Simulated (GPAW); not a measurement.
# Y L₃-edge XANES of Y on a Zr site in ZrB2, part 3 of 3

What would an atomic-resolution core-loss or X-ray measurement see at and around this defect? System: Y on a Zr site in ZrB2.

GPAW 26.7.0; X-ray absorption from dipole matrix elements to empty bands, plane-wave PAW PBE.

So far. Step 5 (Spectrum with XCH, Y atom 1): Main maxima below 26 eV (height): 4.2 eV (2.73). At an L edge the dipole rule selects empty d (and weakly s) states on the absorber, and the strong line at the onset measures the empty part of its d band. Step 5 (Spectrum with XCH, Y atom 1): The energy difference (zero at 2091 eV) isn't read as a photon energy: for so heavy an absorber the terms left out (core spin–orbit splitting, the hole's spin, the functional's error) amount to tens of eV or more.

**7. Spectrum with XCH, B atom 12**

The holes are 6.3 Å apart. The excited electron is kept in the cell, where it fills the lowest empty states and screens the hole. After the field has converged, empty bands are computed with the density fixed and the dipole matrix elements are summed.

The absorber has 1 B at 1.82 Å and 2 B at 1.84 Å (trigonal planar; 2.6 Å from the defect atom).

The input, xas.py:

```python
import numpy as np
from ase import Atoms
from ase.parallel import parprint, paropen
from gpaw import GPAW, PW, FermiDirac, Mixer, MixerDif, setup_paths
from gpaw.test import gen
setup_paths.insert(0, '.')
gen('B', name='fch1s', xcname='PBE', corehole=(1, 0, 1), write_xml=True)
from gpaw.mpi import world
world.barrier()

atoms = Atoms('YZr7B16',
    cell=[[6.34, 0, 0],
     [-3.17, 5.49060106, 0],
     [0, 0, 7.066]],
    scaled_positions=[[0, 0, 0],
     [0, 0, 0.5],
     [0, 0.5, 0],
     [0.5, 0, 0],
     [0, 0.5, 0.5],
     [0.5, 0, 0.5],
     [0.5, 0.5, 0],
     [0.5, 0.5, 0.5],
     [0.3357879, 0.1678939, 0.2535435],
     [0.3357879, 0.1678939, 0.7464565],
     [0.3333333, 0.6666667, 0.2517342],
     [0.832106, 0.167894, 0.2535435],
     [0.3333333, 0.6666667, 0.7482658],
     [0.832106, 0.167894, 0.7464565],
     [0.8321061, 0.6642121, 0.2535435],
     [0.8321061, 0.6642121, 0.7464565],
     [0.1678939, 0.3357879, 0.2535435],
     [0.1678939, 0.3357879, 0.7464565],
     [0.167894, 0.832106, 0.2535435],
     [0.6666667, 0.3333333, 0.2517342],
     [0.167894, 0.832106, 0.7464565],
     [0.6666667, 0.3333333, 0.7482658],
     [0.6642121, 0.8321061, 0.2535435],
     [0.6642121, 0.8321061, 0.7464565]],
    magmoms=[0.5, 0.0, 0.0, 0.0, 0.0, 0.0, 0.0, 0.0, 0.0, 0.0, 0.0, 0.0, 0.0, 0.0, 0.0, 0.0, 0.0, 0.0, 0.0, 0.0, 0.0, 0.0, 0.0, 0.0],
    pbc=True)
atoms.calc = calc = GPAW(legacy_gpaw=True, mode=PW(400), xc='PBE', setups={11: 'fch1s'},
    kpts={'size': (4, 4, 3), 'gamma': True}, occupations=FermiDirac(0.1),
    charge=-1, mixer=MixerDif(0.05, 8, 50), maxiter=150,
    convergence={'density': 0.0001}, txt='scf.txt')
energy = atoms.get_potential_energy() + calc.get_reference_energy()
ef = calc.get_fermi_level()
out = dict(energy=energy, fermi=ef, forces=atoms.get_forces().tolist(), magmoms=atoms.get_magnetic_moments().tolist())
parprint(f'all-electron energy {energy:.4f} eV, Fermi level {ef:.4f} eV')
ev = np.array([[calc.get_eigenvalues(k, s) for k in range(len(calc.get_ibz_k_points()))] for s in range(calc.get_number_of_spins())])
out['homo'], out['lumo'], out['counts'] = ev[ev < ef].max(), ev[ev > ef].min(), sorted(set((ev < ef).sum((0, 2)).tolist()))
out['filled'] = (ev[:, 0] < ef).sum(1).tolist()

from ase.units import Ha
from gpaw.xas import dipole_matrix_elements
nb = int(calc.get_number_of_electrons() / 2) + 156
top, nb = nb, nb + 8 + nb // 12
nscf = calc.fixed_density(kpts={'size': (5, 5, 4), 'gamma': True}, nbands=nb,
    convergence={'bands': top, 'eigenstates': 1e-5}, maxiter=60, txt='nscf.txt')
cell = atoms.cell.array
ops = [cell.T @ U.T @ np.linalg.inv(cell.T) for U in nscf.wfs.kd.symmetry.op_scc]
E = np.arange(-6, 28, 0.1)
fwhm = np.interp(E, [4, 25], [0.9, 3.5])
Y, X, zero, highest = 0, 0, 1e9, 1e9
for spin in range(nscf.get_number_of_spins()):
    wfs = nscf.wfs
    A = dipole_matrix_elements(wfs.setups[11])
    eps = np.zeros((wfs.kd.nibzkpts, nb))
    d = np.zeros((3, A.shape[1], wfs.kd.nibzkpts, nb), complex)
    for kpt in wfs.kpt_u:
        if kpt.s == spin and 11 in kpt.P_ani:
            eps[kpt.k] = kpt.eps_n * Ha
            d[:, :, kpt.k] = (kpt.weight * wfs.nspins / 2) ** 0.5 * np.inner(A, kpt.P_ani[11])
    world.sum(eps)
    world.sum(d)
    T = np.einsum('amkn,bmkn->abkn', d, d.conj()).real
    T = sum(np.einsum('ai,ijkn,bj->abkn', R, T, R) for R in ops) / len(ops)
    empty = eps > ef
    zero, highest = min(zero, eps[empty].min()), min(highest, eps[:, top - 1].min())
    lines = [(eps, T, empty)] if spin == 0 else lines + [(eps, T, empty)]
for eps, T, empty in lines:
    f = np.einsum('aakn->akn', T).reshape(3, -1)
    x = eps.ravel() - zero
    w = np.interp(x, E, fwhm) / 2.35482
    g = np.exp(-0.5 * ((E[:, None] - x) / w) ** 2) / (w * (2 * np.pi) ** 0.5)
    Y = Y + (f * empty.ravel()) @ g.T
    X = X + (f * ~empty.ravel()) @ g.T
out.update(E=E.round(2).tolist(), xas=Y.tolist(), xes=X.tolist(), zero=zero, valid=highest - zero, nk=len(eps), nb=nb)
for i in range(0, len(E), 10):
    parprint(f'{E[i]:7.2f}', *(f'{v:10.3e}' for v in Y[:, i]))
import json
with paropen('out.json', 'w') as f:
    json.dump(out, f)
```

The run is started by

```
$ OMP_NUM_THREADS=1 mpirun -n 4 gpaw python xas.py
```

Numbers of over 12 decimals in the logs are rounded to 6 here.

Output:

```text
Input parameters:
  charge: -1
  convergence: {density: 0.0001}
  kpts: {gamma: True,
         size: (4, 4, 3)}
  maxiter: 150
  mixer: {backend: pulay,
          beta: 0.05,
          method: difference,
          nmaxold: 8,
          weight: 50}
  mode: {ecut: 400.0,
         name: pw}
  occupations: {fixmagmom: False,
                name: fermi-dirac,
                width: 0.1}
  setups: {11: fch1s}
  xc: PBE

[...]
2s:      -0.872538    -0.873275
2p:      -0.649578    -0.650581
*d:                   -0.077574
*f:                   -0.014711
-------------------------------
all-electron energy -788057.1513 eV, Fermi level 12.0745 eV
  -6.00  2.332e-59  2.058e-59  2.900e-59
  -5.00  5.893e-43  5.185e-43  8.471e-43
  -4.00  1.631e-29  1.431e-29  2.766e-29
  -3.00  5.005e-19  4.390e-19  1.010e-18
[...]
26.00  6.270e-04  6.223e-04  7.330e-04
  27.00  5.357e-04  5.344e-04  6.583e-04
[key lines of the parts left out:]
Converged after 22 iterations.
Dipole moment: (-0.217547, 0.125601, -0.083701) |e|*Ang
Free energy:   -206.050645
Fermi level: 12.07453
```

Elapsed: 16 min, on 4 MPI ranks of Arm Neoverse V1, shared host; peak memory 1 GiB.

The B K spectrum, B atom 12, excited-electron core hole (neutral cell) (energy from the lowest empty level; intensity scaled to a mean of 1 over the first 20 eV):

```tsv
E (eV)	isotropic	ε ∥ x	ε ∥ y	ε ∥ z
-2.0	0.00	0.00	0.00	0.00
-1.4	0.00	0.00	0.00	0.00
-0.8	0.01	0.00	0.00	0.01
-0.2	0.10	0.07	0.06	0.16
0.4	0.46	0.35	0.34	0.69
1.0	0.81	0.69	0.67	1.07
1.6	0.87	0.83	0.83	0.95
2.2	0.84	0.88	0.87	0.78
2.8	0.91	1.00	0.96	0.77
3.4	1.16	1.20	1.22	1.06
4.0	1.27	1.11	1.25	1.46
4.6	1.30	0.96	1.10	1.84
5.2	1.63	1.17	1.35	2.36
5.8	1.74	1.31	1.48	2.43
6.4	1.50	1.30	1.38	1.81
7.0	1.39	1.33	1.35	1.48
7.6	1.47	1.60	1.56	1.24
8.2	1.60	1.95	1.83	1.01
8.8	1.60	2.08	1.94	0.76
9.4	1.56	2.06	1.98	0.64
10.0	1.51	1.94	1.93	0.68
10.6	1.39	1.72	1.73	0.71
11.2	1.20	1.44	1.43	0.73
11.8	1.01	1.14	1.11	0.77
12.4	0.87	0.93	0.90	0.77
13.0	0.83	0.91	0.88	0.70
13.6	0.86	1.00	0.98	0.60
14.2	0.88	1.08	1.07	0.50
14.8	0.86	1.06	1.06	0.45
15.4	0.76	0.93	0.93	0.42
16.0	0.62	0.72	0.72	0.41
16.6	0.48	0.53	0.53	0.38
17.2	0.38	0.40	0.39	0.36
17.8	0.34	0.32	0.32	0.38
18.4	0.33	0.28	0.27	0.43
19.0	0.34	0.26	0.25	0.52
19.6	0.37	0.26	0.25	0.60
20.2	0.40	0.27	0.26	0.65
20.8	0.42	0.30	0.29	0.68
21.4	0.46	0.34	0.34	0.70
22.0	0.52	0.41	0.40	0.74
22.6	0.59	0.49	0.48	0.80
23.2	0.66	0.57	0.56	0.85
23.8	0.71	0.63	0.63	0.88
24.4	0.74	0.68	0.67	0.87
25.0	0.74	0.69	0.68	0.84
25.6	0.71	0.68	0.67	0.79
26.2	0.67	0.63	0.63	0.74
26.8	0.62	0.58	0.57	0.70
```

Main maxima below 24 eV (height): 1.7 eV (0.87), 3.9 eV (1.28), 5.6 eV (1.76), 8.4 eV (1.61) and 14.2 eV (0.88). A K edge sees empty p states on the absorber.

The total-energy difference is 187.40 eV. The functional leaves an error of a few eV in such absolute values.

**8. Spectrum with XCH, B atom 22**

The holes are 6.3 Å apart. The excited electron is kept in the cell, where it fills the lowest empty states and screens the hole. After the field has converged, empty bands are computed with the density fixed and the dipole matrix elements are summed.

The absorber has 3 B at 1.82 Å (trigonal planar; 4.1 Å from the defect atom).

xas.py: that of step 7 with these lines changed.

```diff
@@ -40,3 +40,3 @@
     pbc=True)
-atoms.calc = calc = GPAW(legacy_gpaw=True, mode=PW(400), xc='PBE', setups={11: 'fch1s'},
+atoms.calc = calc = GPAW(legacy_gpaw=True, mode=PW(400), xc='PBE', setups={21: 'fch1s'},
     kpts={'size': (4, 4, 3), 'gamma': True}, occupations=FermiDirac(0.1),
@@ -65,3 +65,3 @@
     wfs = nscf.wfs
-    A = dipole_matrix_elements(wfs.setups[11])
+    A = dipole_matrix_elements(wfs.setups[21])
     eps = np.zeros((wfs.kd.nibzkpts, nb))
@@ -69,5 +69,5 @@
     for kpt in wfs.kpt_u:
-        if kpt.s == spin and 11 in kpt.P_ani:
+        if kpt.s == spin and 21 in kpt.P_ani:
             eps[kpt.k] = kpt.eps_n * Ha
-            d[:, :, kpt.k] = (kpt.weight * wfs.nspins / 2) ** 0.5 * np.inner(A, kpt.P_ani[11])
+            d[:, :, kpt.k] = (kpt.weight * wfs.nspins / 2) ** 0.5 * np.inner(A, kpt.P_ani[21])
     world.sum(eps)
```

Output:

```text
Input parameters:
  charge: -1
  convergence: {density: 0.0001}
  kpts: {gamma: True,
         size: (4, 4, 3)}
  maxiter: 150
  mixer: {backend: pulay,
          beta: 0.05,
          method: difference,
          nmaxold: 8,
          weight: 50}
  mode: {ecut: 400.0,
         name: pw}
  occupations: {fixmagmom: False,
                name: fermi-dirac,
                width: 0.1}
  setups: {21: fch1s}
  xc: PBE

[...]
2s:      -0.872538    -0.873275
2p:      -0.649578    -0.650581
*d:                   -0.077574
*f:                   -0.014711
-------------------------------
all-electron energy -788057.0848 eV, Fermi level 12.0939 eV
  -6.00  2.699e-59  2.699e-59  3.136e-59
  -5.00  6.529e-43  6.530e-43  8.601e-43
  -4.00  1.723e-29  1.723e-29  2.641e-29
  -3.00  5.009e-19  5.009e-19  9.109e-19
[...]
26.00  6.368e-04  6.368e-04  7.531e-04
  27.00  5.473e-04  5.473e-04  6.689e-04
[key lines of the parts left out:]
Converged after 22 iterations.
Dipole moment: (0.109043, -0.062956, 0.080045) |e|*Ang
Free energy:   -205.985778
Fermi level: 12.09395
```

Elapsed: 16 min, on 4 MPI ranks; peak memory 1 GiB; 66 min of CPU time.

The B K spectrum, B atom 22, excited-electron core hole (neutral cell) (energy from the lowest empty level; intensity scaled to a mean of 1 over the first 20 eV):

```tsv
E (eV)	isotropic	ε ∥ x	ε ∥ z
-2.00	0.00	0.00	0.00
-1.25	0.00	0.00	0.00
-0.50	0.02	0.02	0.04
0.25	0.30	0.23	0.45
1.00	0.82	0.68	1.11
1.75	0.90	0.85	1.01
2.50	0.88	0.91	0.80
3.25	1.13	1.14	1.11
4.00	1.37	1.18	1.75
4.75	1.41	1.05	2.12
5.50	1.68	1.22	2.60
6.25	1.43	1.19	1.90
7.00	1.33	1.31	1.38
7.75	1.45	1.66	1.03
8.50	1.53	1.90	0.79
9.25	1.55	1.98	0.67
10.00	1.55	1.98	0.69
10.75	1.41	1.77	0.70
11.50	1.16	1.38	0.73
12.25	0.94	1.04	0.74
13.00	0.85	0.96	0.64
13.75	0.86	1.04	0.51
14.50	0.85	1.06	0.43
15.25	0.76	0.94	0.41
16.00	0.60	0.70	0.40
16.75	0.44	0.47	0.40
17.50	0.36	0.34	0.40
18.25	0.34	0.28	0.45
19.00	0.36	0.26	0.55
19.75	0.39	0.27	0.64
20.50	0.42	0.30	0.68
21.25	0.46	0.34	0.69
22.00	0.52	0.42	0.72
22.75	0.61	0.51	0.79
23.50	0.69	0.61	0.85
24.25	0.74	0.67	0.88
25.00	0.75	0.70	0.85
25.75	0.72	0.68	0.80
26.50	0.66	0.62	0.74
```

Main maxima below 24 eV (height): 3.8 eV (1.40), 5.5 eV (1.68) and 9.7 eV (1.57). 

The total-energy difference is 187.46 eV.

**9. The sites side by side**

```tsv
atom	surroundings	onset shift (eV)	energy of the highest intensity below 24 eV
12	1 B at 1.82 Å and 2 B at 1.84 Å (trigonal planar; 2.6 Å from the defect atom)	+0.00	5.6
22	3 B at 1.82 Å (trigonal planar; 4.1 Å from the defect atom)	+0.07	5.5
```

On one energy scale, from the first site's zero:

```tsv
E (eV)	atom 12	atom 22
-2.0	0.00	0.00
-1.0	0.00	0.00
0.0	0.18	0.13
1.0	0.81	0.79
2.0	0.86	0.90
3.0	0.98	0.97
4.0	1.27	1.38
5.0	1.51	1.49
6.0	1.68	1.57
7.0	1.39	1.33
8.0	1.57	1.49
9.0	1.58	1.53
10.0	1.51	1.56
11.0	1.27	1.35
12.0	0.95	1.02
13.0	0.83	0.85
14.0	0.88	0.86
15.0	0.83	0.81
16.0	0.62	0.62
17.0	0.41	0.42
18.0	0.33	0.34
19.0	0.34	0.36
20.0	0.39	0.40
21.0	0.43	0.44
22.0	0.52	0.51
23.0	0.64	0.63
24.0	0.72	0.72
25.0	0.74	0.75
26.0	0.69	0.70
```

**10. Summary of results**

* absorber and edge: Y L₃, atom 1 of the ground-state input (counted from 1)
* surroundings: 12 B at 2.57 Å (12-fold; the defect atom itself)
* highest intensity below 24 eV: 4.2 eV above the zero, height 2.73

The Y L₃ edge of atom 1, with 12 B at 2.57 Å (12-fold; the defect atom itself), has its highest intensity of the first 24 eV at 4.2 eV above the zero, 2.7 times the mean level of the first 20 eV (Gaussian full width 1.5 eV up to 4 eV, rising linearly to 3.5 eV at 25 eV). The B K spectra of the 2 sites differ in shape by up to 5 % r.m.s. after the best shift, and their zeros spread over 0.07 eV. At the Y L₃ edge of atom 1 polarisation matters most near 6.2 eV, where the curves differ by 0.3 on this scale. The hole lies in one spin channel, while the script sums the empty states of both and takes the lower zero; where the two channels are split, this blurs and shifts the curve. Only the L₃ part is meant: spin–orbit coupling of the core level isn't computed and the L₂ copy isn't added. The starting moments shrank to 0.00 μB or less, so this is hardly a magnetic state. In so small a cell the defects form an ordered array, and no site is far from one. The holes are only 6.3 Å apart, so the shape is probably not converged with cell size; no larger cell was run here.

[Banner, clock and machine lines of the logs are left out without a mark of their own.]

[Logs are printed without paths, hosts, clocks, repeated set-up lines and the standing remarks that a program may print on its own settings, such as how far it seeks lower states.]

[Hosts, paths, dates, database ids (printed as entryN), source tags and the programs' standing remarks are cut or masked in the printed files.]

[Lists of maxima count a maximum above −3 eV only where it reaches 4 % of the highest in the window and stands out from its surroundings by 2 % of it (1.5 % where it reaches 55 %); shoulders and weaker maxima are passed over, and of the rest the first, up to two pre-edge ones and the few strongest are named.]
